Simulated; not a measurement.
**V_S-H (0) in a 54-atom cell of ZnS (F-43m)**

One charge state (0) of a complex in ZnS (F-43m), run in a cell of 54 host atoms with 1 S taken out and 1 H put in.

Calculated with an electronic-structure code; plane-wave PAW DFT, r2SCAN; relaxation and single points of a defect supercell.

### 1. The starting structure

The cell holds 54 atoms: 27 Zn, 26 S and 1 H. Its edges and angles: a = 11.435 Å, b = 11.435 Å, c = 11.435 Å, α = 60.0°, β = 60.0°, γ = 60.0°. It derives from ZnS (space group F-43m). Nearest the centre at fractional (0.250, 0.583, 0.583): H54 at 0.63 Å, Zn34 at 2.33 Å, Zn16 at 2.33 Å, Zn32 at 2.33 Å, Zn28 at 2.33 Å, S15 at 3.81 Å, S11 at 3.81 Å, S51 at 3.81 Å.

As a file:

```xyz
54
Lattice="0.0000 8.0855 8.0855 8.0855 0.0000 8.0855 8.0855 8.0855 0.0000" Properties=species:S:1:pos:R:3 pbc="T T T"
Zn    0.0000    0.0000    0.0000
S     4.0427    4.0427    4.0427
Zn    2.6952    2.6952    0.0000
S     6.7379    6.7379    4.0427
Zn    5.3903    5.3903    0.0000
S     9.4331    9.4331    4.0427
Zn    2.6952    0.0000    2.6952
S     6.7379    4.0427    6.7379
Zn    5.3903    2.6952    2.6952
Zn    8.0855    5.3903    2.6952
S    12.1282    9.4331    6.7379
Zn    5.3903    0.0000    5.3903
S     9.4331    4.0427    9.4331
Zn    8.0855    2.6952    5.3903
S    12.1282    6.7379    9.4331
Zn   10.7806    5.3903    5.3903
S    14.8234    9.4331    9.4331
Zn    0.0000    2.6952    2.6952
S     4.0427    6.7379    6.7379
Zn    2.6952    5.3903    2.6952
S     6.7379    9.4331    6.7379
Zn    5.3903    8.0855    2.6952
S     9.4331   12.1282    6.7379
Zn    2.6952    2.6952    5.3903
S     6.7379    6.7379    9.4331
Zn    5.3903    5.3903    5.3903
S     9.4331    9.4331    9.4331
Zn    8.0855    8.0855    5.3903
S    12.1282   12.1282    9.4331
Zn    5.3903    2.6952    8.0855
S     9.4331    6.7379   12.1282
Zn    8.0855    5.3903    8.0855
S    12.1282    9.4331   12.1282
Zn   10.7806    8.0855    8.0855
S    14.8234   12.1282   12.1282
Zn    0.0000    5.3903    5.3903
S     4.0427    9.4331    9.4331
Zn    2.6952    8.0855    5.3903
S     6.7379   12.1282    9.4331
Zn    5.3903   10.7806    5.3903
S     9.4331   14.8234    9.4331
Zn    2.6952    5.3903    8.0855
S     6.7379    9.4331   12.1282
Zn    5.3903    8.0855    8.0855
S     9.4331   12.1282   12.1282
Zn    8.0855   10.7806    8.0855
S    12.1282   14.8234   12.1282
Zn    5.3903    5.3903   10.7806
S     9.4331    9.4331   14.8234
Zn    8.0855    8.0855   10.7806
S    12.1282   12.1282   14.8234
Zn   10.7806   10.7806   10.7806
S    14.8234   14.8234   14.8234
H     9.7986    7.1034    7.1034
```

Known beforehand: the electronic dielectric constant, 6.09, and the static one, 9.21, computed on the host (DFPT, PBEsol, on the r2SCAN cell), and a cell off the functional's own equilibrium shifts the ionic part.

The cell's shortest repeat is 11.4 Å.

Spin is on, and the cell's moment is fixed at 1 μB.

### 2. Relaxing the atoms, r2SCAN

Each atom starts 0.05 Å or so off its site in a random direction: a symmetric start keeps its symmetry, and would miss off-centre moves and Jahn–Teller distortions. Forces are taken at one point at (¼, ¼, ¼). The electron count is odd, so at least one spin is unpaired; this run locks the moment at 1 μB.

Contents of q0_M1.relax/input.yaml:

```yaml
crystal:
  lattice:
    - [0.0, 2.69516123, 2.69516123]
    - [2.69516123, 0.0, 2.69516123]
    - [2.69516123, 2.69516123, 0.0]
  atoms:
    - { symbol: Zn, position: [0.0, 0.0, 0.0] }
    - { symbol: S, position: [0.75, 0.75, 0.75] }
  supercell: [3, 3, 3]
  defects:
    - { vacancy: 9 }
    - { interstitial: { symbol: H, position: [0.272605, 0.605938, 0.605938] } }
basis:
  ecutwfc: 500
  xc_grid: 2
hamiltonian:
  xc: r2scan
  pseudopotentials: { kind: paw, paw: { folder: soft_1 } }
kpoints:
  mp_grid: { grid: [1, 1, 1], shift: [0.25, 0.25, 0.25] }
magnetization:
  spin_polarized: true
  initial_magnetization: 1
  spin_locking: { lock_magnetization: hard }
scf:
  occupations: { method: fixed }
  max_iter: 100
output:
  forces: true
  charged_corrections:
    epsilon: 6.09
    static_epsilon: 9.21
    defect_position: [0.25, 0.583333, 0.583333]
relax:
  f_tol: 0.02
  max_steps: 80
  random_displacement: { amplitude: 0.05, seed: 9909 }
checkpoint:
  write: "../q0_M1.relax.run"
  compress: false
  write_wavefunctions: true
  write_every: 100000
```

Command:

```bash
$ dft run input.yaml --threads 4 --pin off --max-ram 15073MiB --backend cpu --events-out ev --progress --plain --runs-dir out
```

Numbers of over 12 decimals in the logs are rounded to 6 here.

The log of the run:

```text
[... repeated set-up lines and file paths are left out, and long positions are rounded to six places ...]
Warning: This run holds its total moment fixed (magnetization.spin_locking.lock_magnetization: hard) and mixes its density by anderson or broyden (scf.mixing.algorithm, typed or taken by auto). [...]
Engine: dft, aarch64-unknown-linux-gnu
Pseudopotentials: kind: paw
Pseudopotential: Zn, paw, valence charge 12, recommended cutoff 500 eV (meta_gga), soft_1/Zn.paw
Pseudopotential: S, paw, valence charge 6, recommended cutoff 500 eV (meta_gga), soft_1/S.paw
Pseudopotential: H, paw, valence charge 1, recommended cutoff 500 eV (meta_gga), soft_1/H.paw
Functional definition: r2SCAN
  parameter k0 = 0.174
  parameter k1 = 0.065
  parameter a1 = 4.9479
  exchange = r2scan_x(k0 = k0, k1 = k1, a1 = a1)
  correlation = r2scan_c
Crystal: 54 atoms, lattice volume = 1057.178 Å³
Basis set: ecut = 500 eV, 26813 PW (Γ), exchange–correlation on 180×180×180 points (8 copies of the dense FFT grid, shifted against one another)
Bands: 295, of which v1, the nominal top of the filled ones, is band 241 counted from 1 (240 counted from 0)
Symmetry: 1 space group operations
k-points: 1
Non-local potential: Zn, projectors of the file, l = 0: 2, l = 1: 2, l = 2: 3, l = 3: 1
Non-local potential: S, projectors of the file, l = 0: 2, l = 1: 2, l = 2: 1
Non-local potential: H, projectors of the file, l = 0: 2, l = 1: 1
PAW form: soft (Blöchl's): semilocal exchange-correlation on the pseudo side does not see the compensation charge
PAW frozen core: Zn, regenerated for the run's functional (the file was generated under x = pbe(κ = 0.804, μ = 0.219515), c = pbe(β = 0.066725))
PAW frozen core: S, regenerated for the run's functional (the file was generated under x = pbe(κ = 0.804, μ = 0.219515), c = pbe(β = 0.066725))
PAW one-centre angular grid: Zn, 590 points (default); XC on 160 Gauss nodes
PAW one-centre angular grid: S, 302 points (default); XC on 160 Gauss nodes
PAW one-centre angular grid: H, 302 points (default); XC on 160 Gauss nodes
Initial density: superposition of atomic densities (chi_scale 0.1, normalization cell, long waves kept (reshape's long-wave potential 0.16 eV rms))
Starting moments: Σ|m| = 1 μB on 54 of 54 sites
Initial wavefunctions: pseudopotential atomic-orbital guess
Functional: x = r2scan, c = r2scan; τ floored in thin density (d = 2e-4 eV/Å³)
SCF iter   1: F=—  HF=-113407.462628 eV  |F-HF|=—  |Δ(HF+E_count)|=         —  Δρ=2.76e-2 (↑2.57e-2 ↓2.76e-2)  dr2=1.75e1  dr2_τ=1.01e-1  dr2_m=3.66e-2  M=1.000 μB ∫|m|=1.024 μB  β_m=1.20  ethr=3.10e-3  ⟨swp⟩=5.0  Hψ=2152  notcnv=0  defer=102
preconditioner: auto → Resta (q_TF=auto, 2.393 Å⁻¹)  ε∞=5.4  [insulator: Δε(μ)=1.255 eV  Ē_g=11.875 eV  n_scr=258 (ndim 8)  ℏωp=25.0 eV  f_vac=0.001  ε∞_Penn≈5.4]
spin=Collinear: Resta preconditioning applied to the charge; magnetization (m = ρ↑ − ρ↓) channel mixes plain (no charge-response kernel on spin).
SCF iter   2: F=—  HF=-113406.004723 eV  |F-HF|=—  |Δ(HF+E_count)|=    1.46e0  Δρ=1.57e-2 (↑1.57e-2 ↓1.55e-2)  dr2=7.21e0  dr2_τ=1.27e-2  dr2_m=1.74e-3  M=1.000 μB ∫|m|=1.125 μB  β_m=1.20  ethr=3.10e-3  ⟨swp⟩=3.5  Hψ=1077  notcnv=0  defer=102  κ⁻¹=1.0e0(r=1)
SCF iter   3: F=—  HF=-113405.668694 eV  |F-HF|=—  |Δ(HF+E_count)|=   3.36e-1  Δρ=5.64e-3 (↑5.60e-3 ↓5.64e-3)  dr2=1.30e0  dr2_τ=3.07e-3  dr2_m=3.76e-3  M=1.000 μB ∫|m|=1.152 μB  β_m=1.20  ethr=1.50e-3  ⟨swp⟩=3.5  Hψ=959  notcnv=0  defer=104  κ⁻¹=4.1e-2(r=2)
SCF iter   4: F=—  HF=-113405.638360 eV  |F-HF|=—  |Δ(HF+E_count)|=   3.03e-2  Δρ=2.30e-3 (↑2.11e-3 ↓2.30e-3)  dr2=1.41e-1  dr2_τ=9.21e-4  dr2_m=4.92e-3  M=1.000 μB ∫|m|=1.133 μB  β_m=1.20  ethr=2.70e-4  ⟨swp⟩=3.5  Hψ=1041  notcnv=0  defer=105  κ⁻¹=1.1e-2(r=3)
SCF iter   5: F=—  HF=-113405.685014 eV  |F-HF|=—  |Δ(HF+E_count)|=   4.67e-2  Δρ=1.55e-3 (↑1.55e-3 ↓1.51e-3)  dr2=6.64e-2  dr2_τ=3.72e-4  dr2_m=2.33e-4  M=1.000 μB ∫|m|=1.128 μB  β_m=1.20  ethr=2.92e-5  ⟨swp⟩=2.0  Hψ=512  notcnv=0  defer=105  κ⁻¹=2.1e-3(r=4)
SCF iter   6: F=—  HF=-113405.696623 eV  |F-HF|=—  |Δ(HF+E_count)|=   1.16e-2  Δρ=4.50e-4 (↑3.86e-4 ↓4.50e-4)  dr2=6.35e-3  dr2_τ=3.83e-5  dr2_m=1.44e-4  M=1.000 μB ∫|m|=1.127 μB  β_m=1.20  ethr=1.38e-5  ⟨swp⟩=3.0  Hψ=655  notcnv=0  defer=105  κ⁻¹=6.4e-4(r=5)
SCF iter   7: F=—  HF=-113405.696949 eV  |F-HF|=—  |Δ(HF+E_count)|=   3.26e-4  Δρ=2.66e-4 (↑2.66e-4 ↓2.66e-4)  dr2=2.22e-3  dr2_τ=1.46e-5  dr2_m=1.14e-6  M=1.000 μB ∫|m|=1.126 μB  β_m=1.20  ethr=1.32e-6  ⟨swp⟩=3.0  Hψ=1064  notcnv=0  defer=105  κ⁻¹=3.6e-5(r=6)
SCF iter   8: F=—  HF=-113405.699108 eV  |F-HF|=—  |Δ(HF+E_count)|=   2.16e-3  Δρ=1.18e-4 (↑1.18e-4 ↓1.07e-4)  dr2=3.72e-4  dr2_τ=1.75e-6  dr2_m=3.45e-6  M=1.000 μB ∫|m|=1.127 μB  β_m=1.20  ethr=4.61e-7  ⟨swp⟩=2.0  Hψ=923  notcnv=0  defer=105  κ⁻¹=1.2e-5(r=7)
SCF iter   9: F=—  HF=-113405.699440 eV  |F-HF|=—  |Δ(HF+E_count)|=   3.32e-4  Δρ=1.05e-4 (↑1.02e-4 ↓1.05e-4)  dr2=2.97e-4  dr2_τ=1.07e-6  dr2_m=4.16e-7  M=1.000 μB ∫|m|=1.127 μB  β_m=1.20  ethr=7.73e-8  ⟨swp⟩=2.0  Hψ=915  notcnv=0  defer=105  κ⁻¹=1.9e-6(r=8)
SCF iter  10: F=—  HF=-113405.699300 eV  |F-HF|=—  |Δ(HF+E_count)|=   1.41e-4  Δρ=4.84e-5 (↑4.84e-5 ↓4.54e-5)  dr2=7.37e-5  dr2_τ=2.74e-7  dr2_m=2.16e-7  M=1.000 μB ∫|m|=1.127 μB  β_m=1.20  ethr=6.17e-8  ⟨swp⟩=2.0  Hψ=492  notcnv=0  defer=105  κ⁻¹=1.7e-6(r=8)
SCF iter  11: F=-113405.699233 eV  HF=-113405.699220 eV  |F-HF|=1.29e-5  |Δ(HF+E_count)|=   8.01e-5  Δρ=1.62e-5 (↑1.62e-5 ↓1.53e-5)  dr2=4.46e-6  dr2_τ=2.74e-8  dr2_m=4.01e-8  M=1.000 μB ∫|m|=1.127 μB  ethr=2.08e-9  ⟨swp⟩=3.0  Hψ=2477  notcnv=0
SCF 1 converged in 11 iterations: F = -113405.699233 eV  dr2 = 4.46e-6
  greatest PAW one-centre occupation: 0.985 electrons in one spin orbital (limit 2), on the Zn atom at site 27 (counted from 0), in its partial waves of l = 2
relax step   1: F+E_penalty+E_count = -113405.69923252 eV  Δ(F+E_penalty+E_count) = +0.000e0 eV  max|allowed force component| = 7.596e-1 eV/Å  Δτ_max = 0.0000 Å  (11 SCF iters, dr2 threshold 1.00e-5 eV, accepted)
[... the SCF cycles and remarks between the steps are left out from here to the last step ...]
relax step   2: F+E_penalty+E_count = -113406.23125292 eV  Δ(F+E_penalty+E_count) = -5.320e-1 eV  max|allowed force component| = 3.625e-1 eV/Å  Δτ_max = 0.1109 Å  (8 SCF iters, dr2 threshold 3.61e-5 eV, accepted)
relax step   3: F+E_penalty+E_count = -113406.39065138 eV  Δ(F+E_penalty+E_count) = -1.594e-1 eV  max|allowed force component| = 1.179e-1 eV/Å  Δτ_max = 0.1726 Å  (10 SCF iters, dr2 threshold 8.21e-6 eV, accepted)
[...]
SCF iter   2: F=—  HF=-113406.576254 eV  |F-HF|=—  |Δ(HF+E_count)|=   1.74e-2  Δρ=2.83e-4 (↑2.83e-4 ↓2.78e-4)  dr2=1.48e-3  dr2_τ=6.59e-6  dr2_m=6.87e-6  M=1.000 μB ∫|m|=1.132 μB  β_m=1.20  ethr=9.06e-7  ⟨swp⟩=3.5  Hψ=1135  notcnv=0  defer=105  κ⁻¹=1.0e0(r=1)
SCF iter   3: F=—  HF=-113406.576334 eV  |F-HF|=—  |Δ(HF+E_count)|=   8.02e-5  Δρ=1.93e-4 (↑1.89e-4 ↓1.93e-4)  dr2=6.93e-4  dr2_τ=2.56e-6  dr2_m=1.50e-6  M=1.000 μB ∫|m|=1.132 μB  β_m=1.20  ethr=3.08e-7  ⟨swp⟩=2.0  Hψ=785  notcnv=0  defer=105  κ⁻¹=3.1e-2(r=2)
SCF iter   4: F=—  HF=-113406.576435 eV  |F-HF|=—  |Δ(HF+E_count)|=   1.01e-4  Δρ=4.22e-5 (↑4.22e-5 ↓3.92e-5)  dr2=6.11e-5  dr2_τ=1.52e-7  dr2_m=1.72e-6  M=1.000 μB ∫|m|=1.132 μB  β_m=1.20  ethr=1.44e-7  ⟨swp⟩=2.0  Hψ=920  notcnv=0  defer=104  κ⁻¹=4.2e-3(r=3)
SCF iter   5: F=—  HF=-113406.577090 eV  |F-HF|=—  |Δ(HF+E_count)|=   6.55e-4  Δρ=2.16e-5 (↑2.03e-5 ↓2.16e-5)  dr2=2.91e-5  dr2_τ=3.95e-8  dr2_m=1.12e-7  M=1.000 μB ∫|m|=1.132 μB  β_m=1.20  ethr=1.27e-8  ⟨swp⟩=2.0  Hψ=885  notcnv=0  defer=102  κ⁻¹=1.1e-3(r=4)
SCF iter   6: F=—  HF=-113406.577093 eV  |F-HF|=—  |Δ(HF+E_count)|=   2.77e-6  Δρ=7.94e-6 (↑7.81e-6 ↓7.94e-6)  dr2=3.99e-6  dr2_τ=8.59e-9  dr2_m=5.66e-8  M=1.000 μB ∫|m|=1.132 μB  β_m=1.20  ethr=6.05e-9  ⟨swp⟩=2.0  Hψ=919  notcnv=0  defer=102  κ⁻¹=2.0e-4(r=5)
SCF iter   7: F=—  HF=-113406.577093 eV  |F-HF|=—  |Δ(HF+E_count)|=   2.65e-7  Δρ=3.97e-6 (↑3.84e-6 ↓3.97e-6)  dr2=8.12e-7  dr2_τ=2.36e-9  dr2_m=9.29e-9  M=1.000 μB ∫|m|=1.132 μB  β_m=1.20  ethr=8.29e-10  ⟨swp⟩=2.0  Hψ=919  notcnv=0  defer=102  κ⁻¹=6.8e-5(r=6)
SCF iter   8: F=—  HF=-113406.577093 eV  |F-HF|=—  |Δ(HF+E_count)|=   3.52e-7  Δρ=2.08e-6 (↑2.08e-6 ↓2.01e-6)  dr2=1.93e-7  dr2_τ=6.81e-10  dr2_m=1.32e-9  M=1.000 μB ∫|m|=1.132 μB  β_m=1.20  ethr=1.69e-10  ⟨swp⟩=2.5  Hψ=920  notcnv=0  defer=102  κ⁻¹=1.2e-5(r=7)
SCF iter   9: F=—  HF=-113406.577093 eV  |F-HF|=—  |Δ(HF+E_count)|=   1.43e-7  Δρ=1.14e-6 (↑1.14e-6 ↓1.14e-6)  dr2=5.87e-8  dr2_τ=1.82e-10  dr2_m=5.60e-10  M=1.000 μB ∫|m|=1.132 μB  β_m=1.20  ethr=2.08e-11  ⟨swp⟩=4.0  Hψ=1989  notcnv=0  κ⁻¹=2.4e-6(r=8)
SCF iter  10: F=-113406.577093 eV  HF=-113406.577093 eV  |F-HF|=6.40e-10  |Δ(HF+E_count)|=   3.46e-8  Δρ=5.49e-7 (↑5.48e-7 ↓5.49e-7)  dr2=1.51e-8  dr2_τ=3.97e-11  dr2_m=1.09e-10  M=1.000 μB ∫|m|=1.132 μB  ethr=1.22e-11  ⟨swp⟩=3.5  Hψ=1517  notcnv=0
SCF 12 converged in 10 iterations: F = -113406.577093 eV  dr2 = 1.51e-8
relax step  12: F+E_penalty+E_count = -113406.57709332 eV  Δ(F+E_penalty+E_count) = -1.736e-3 eV  max|allowed force component| = 1.497e-2 eV/Å  Δτ_max = 0.0228 Å  (10 SCF iters, accepted)
NSCF: frozen V_eff on 1 k-points
the band table was solved once a step of the walk had ended and its energy, with any forces and stress, was formed, with the checks that follow a solve (2633 applications of the Hamiltonian). They found nothing against the state; [...]
iter 1 solved again at ethr=3.15e-12 eV; its pass at ethr=3.10e-3 eV (dr2=1.51e-8 eV) is discarded
SCF iter   1: F=—  HF=-113406.577093 eV  |F-HF|=—  |Δ(HF+E_count)|=         —  Δρ=5.49e-7 (↑5.48e-7 ↓5.49e-7)  dr2=1.51e-8  dr2_τ=4.01e-11  dr2_m=1.09e-10  M=1.000 μB ∫|m|=1.132 μB  β_m=1.20  ethr=3.15e-12  ⟨swp⟩=2.5  Hψ=2104  notcnv=0
SCF iter   2: F=-113406.577093 eV  HF=-113406.577093 eV  |F-HF|=1.75e-9  |Δ(HF+E_count)|=  3.64e-10  Δρ=4.16e-7 (↑4.15e-7 ↓4.16e-7)  dr2=9.54e-9  dr2_τ=2.04e-11  dr2_m=6.35e-12  M=1.000 μB ∫|m|=1.132 μB  ethr=3.15e-12  ⟨swp⟩=2.5  Hψ=1080  notcnv=0
SCF 13 converged in 2 iterations: F = -113406.577093 eV  dr2 = 9.54e-9
NSCF: frozen V_eff on 1 k-points
the band table was solved once a step of the walk had ended and its energy, with any forces and stress, was formed, with the checks that follow a solve (1818 applications of the Hamiltonian). They found nothing against the state; [...]
SCF converged after 2 iterations
Stability not checked: this state was not tested for a lower state beside it, because the mixer in use, unlike msr1, does not test its closes by its own steps (another_mixer; see scf.mixing.algorithm and scf.lower_state_search)
Magnetization: 1.0000 μB (241.0000 up, 240.0000 down)
Absolute magnetization: 1.1482 μB (∫|ρ↑−ρ↓|, with the PAW one-centre terms)
Spin contamination: 0.0049 ħ² per cell (⟨S²⟩ above its minimum at these occupations)
Per-site moments (μB) at R_I (Å): [(-3.1746528295814358e-6, 0.959814), (0.0012423, 0.961992), (-0.000358214, 0.960904), [... 51 left out ...]
Free energy (F): -113406.577093 eV
Harris-Foulkes:  -113406.577093 eV  (|F-HF|=1.75e-9)
Internal energy: -113406.577093 eV  (E = F + TS)
E sigma→0 (E₀):  -113406.577093 eV
Fermi energy:    6.984488 (↑ 6.984488, ↓ 5.324832) eV
--- Per-component energies (eV) ---
  E_band       = -108.824462
  E_kinetic    = 6707.003105
  E_local      = -61416.953360  (includes V_loc(G=0)·N_el)
  E_nonlocal   = 23210.133798
  E_hartree    = 23484.273090
  E_xc         = -4077.506657
  E_vxc        = -3710.456668  (∫ρ·V_xc dr)
  E_paw        = -67786.122471  (= ΣΔE_a)
  E_vpaw       = -12047.173538  (= ΣTr[D̂ρ^β])
  E_aug_tail   = 0.001829  (compensation charges beyond the density's cutoff)
  E_vtau       = 180.074468  (kinetic-family band-sum trace: ∫τ·v_τ [+ j·A + Jᵃ·Aᵃ] dr)
  E_ewald      = -33519.621838
  E_core_change = -7.784590  (= ΣΔE_core)
  E_smearing   = -0.000000  (= −TS)
  E_closure    = -0.000000  (closes the sum)
  Σ components = -113406.577093   (vs F -113406.577093, Δ=0.00e0)
--- Forces (eV/Å), atoms counted from 1 ---
  atom   1  Zn     0.00038832     0.00138573    -0.00166071
  atom   2  S      0.00992666     0.00393819    -0.00710252
  [... 8 atoms left out ...]
  atom  11  S      0.01053648     0.00712912    -0.01046487
  [... 3 atoms left out ...]
  atom  15  S      0.01090542    -0.01494525     0.01221793
  atom  16  Zn    -0.00148043    -0.00245246    -0.00073138
  [... 10 atoms left out ...]
  atom  27  S     -0.00621901     0.00020581     0.00284024
  atom  28  Zn    -0.00392949    -0.00396929    -0.00658539
  [... 3 atoms left out ...]
  atom  32  Zn     0.00698530    -0.00974095    -0.00710552
  [... 1 atom left out ...]
  atom  34  Zn    -0.00715595     0.00348957     0.00134797
  [... 12 atoms left out ...]
  atom  47  S     -0.00241120     0.01002392    -0.00009337
  [... 3 atoms left out ...]
  atom  51  S     -0.00593395     0.00257574    -0.00658974
  [... 2 atoms left out ...]
  atom  54  H      0.00406032    -0.00684909     0.00452888
  max |Σ_I F_I| component: 8.35e-4 eV/Å
--- Band table (eV) ---
  k-point 0 ↑: bands = ["-8.1900", "-7.8155", "-7.6388", "-7.6157", [... 287 left out ...] "12.7013", "12.7704", "12.7774", "12.7977"]
  k-point 0 ↓: bands = ["-8.1793", "-7.8032", "-7.6225", "-7.6042", [... 287 left out ...] "12.7345", "12.7877", "12.7936", "12.8296"]
--- Relaxed structure (12 steps of the walk, 12 accepted, 0 SCFs on fresh bases) ---
  F+E_penalty+E_count = -113406.57709332 eV   max|allowed force component| = 1.497e-2 eV/Å
  atoms:
    - { symbol: Zn, position: [-0.001919, 0.001695, -0.001360] }
    - { symbol: S, position: [0.249187, 0.246697, 0.257404] }
    [... 8 atoms left out ...]
    - { symbol: S, position: [0.248140, 0.580819, 0.922838] }
    [... 3 atoms left out ...]
    - { symbol: S, position: [0.254528, 0.900793, 0.588819] }
    - { symbol: Zn, position: [0.009052, 0.672433, 0.642070] }
    [... 10 atoms left out ...]
    - { symbol: S, position: [0.588712, 0.580784, 0.582538] }
    - { symbol: Zn, position: [0.337351, 0.351221, 0.671383] }
    [... 3 atoms left out ...]
    - { symbol: Zn, position: [0.308422, 0.672426, 0.342641] }
    [... 1 atom left out ...]
    - { symbol: Zn, position: [0.341067, 0.642185, 0.675367] }
    [... 12 atoms left out ...]
    - { symbol: S, position: [0.921019, 0.589325, 0.900916] }
    [... 3 atoms left out ...]
    - { symbol: S, position: [0.915948, 0.921409, 0.579259] }
    [... 2 atoms left out ...]
    - { symbol: H, position: [0.312816, 0.525604, 0.646727] }
```

It took 11 min on 4 threads of Arm Neoverse V2, shared host; peak memory 4.9 GiB.

Step by step:

```tsv
step	energy less that of the first step (eV)	largest force component (eV/Å)
1	0.0000	0.7596
2	-0.5320	0.3625
3	-0.6914	0.1179
4	-0.7104	0.0663
5	-0.7196	0.1026
6	-0.7577	0.1744
7	-0.8075	0.1477
8	-0.8151	0.3950
9	-0.8377	0.2351
10	-0.8695	0.1018
11	-0.8761	0.0415
12	-0.8779	0.0150
```

The atoms that moved most (Å, from the sites as typed, ahead of the random displacement, the mean shift of all atoms taken out):

```tsv
atom	dx	dy	dz	length
H54	-0.320	0.655	-0.317	0.795
Zn28	0.182	0.071	0.184	0.269
Zn16	-0.153	-0.126	0.127	0.235
Zn32	0.121	-0.126	-0.148	0.229
Zn34	-0.128	0.133	-0.128	0.225
S4	0.109	0.078	0.110	0.174
S47	-0.079	-0.092	0.091	0.152
S25	0.091	-0.089	-0.080	0.151
```

The largest force component ends at 0.0150 eV/Å, within the tolerance of 0.02 eV/Å. The energy fell by 0.88 eV, counted from the randomly displaced start.

The atoms nearest to the centre after the run:

```tsv
atom	distance (Å)
H54	1.022
Zn28	2.177
Zn32	2.258
Zn16	2.260
Zn34	2.269
S4	3.662
S25	3.686
S15	3.688
S47	3.698
```

Neighbours of the added atoms: H54: Zn34 1.72, Zn28 1.76, Zn16 3.02 Å.

[end of part 1 of 2]

[Logs are printed without paths, hosts, clocks, repeated set-up lines and the standing remarks that a program may print on its own settings, such as how far it seeks lower states.]

[Hosts, paths, dates, database ids (printed as entryN), source tags and the programs' standing remarks are cut or masked in the printed files.]

[A defect's name tells the site on which it was built; relaxed atoms can leave that site.]

[For some hosts the program warned that the k-mesh of the response run may be too coarse for force constants and the static dielectric constant; such warnings are not shown here.]
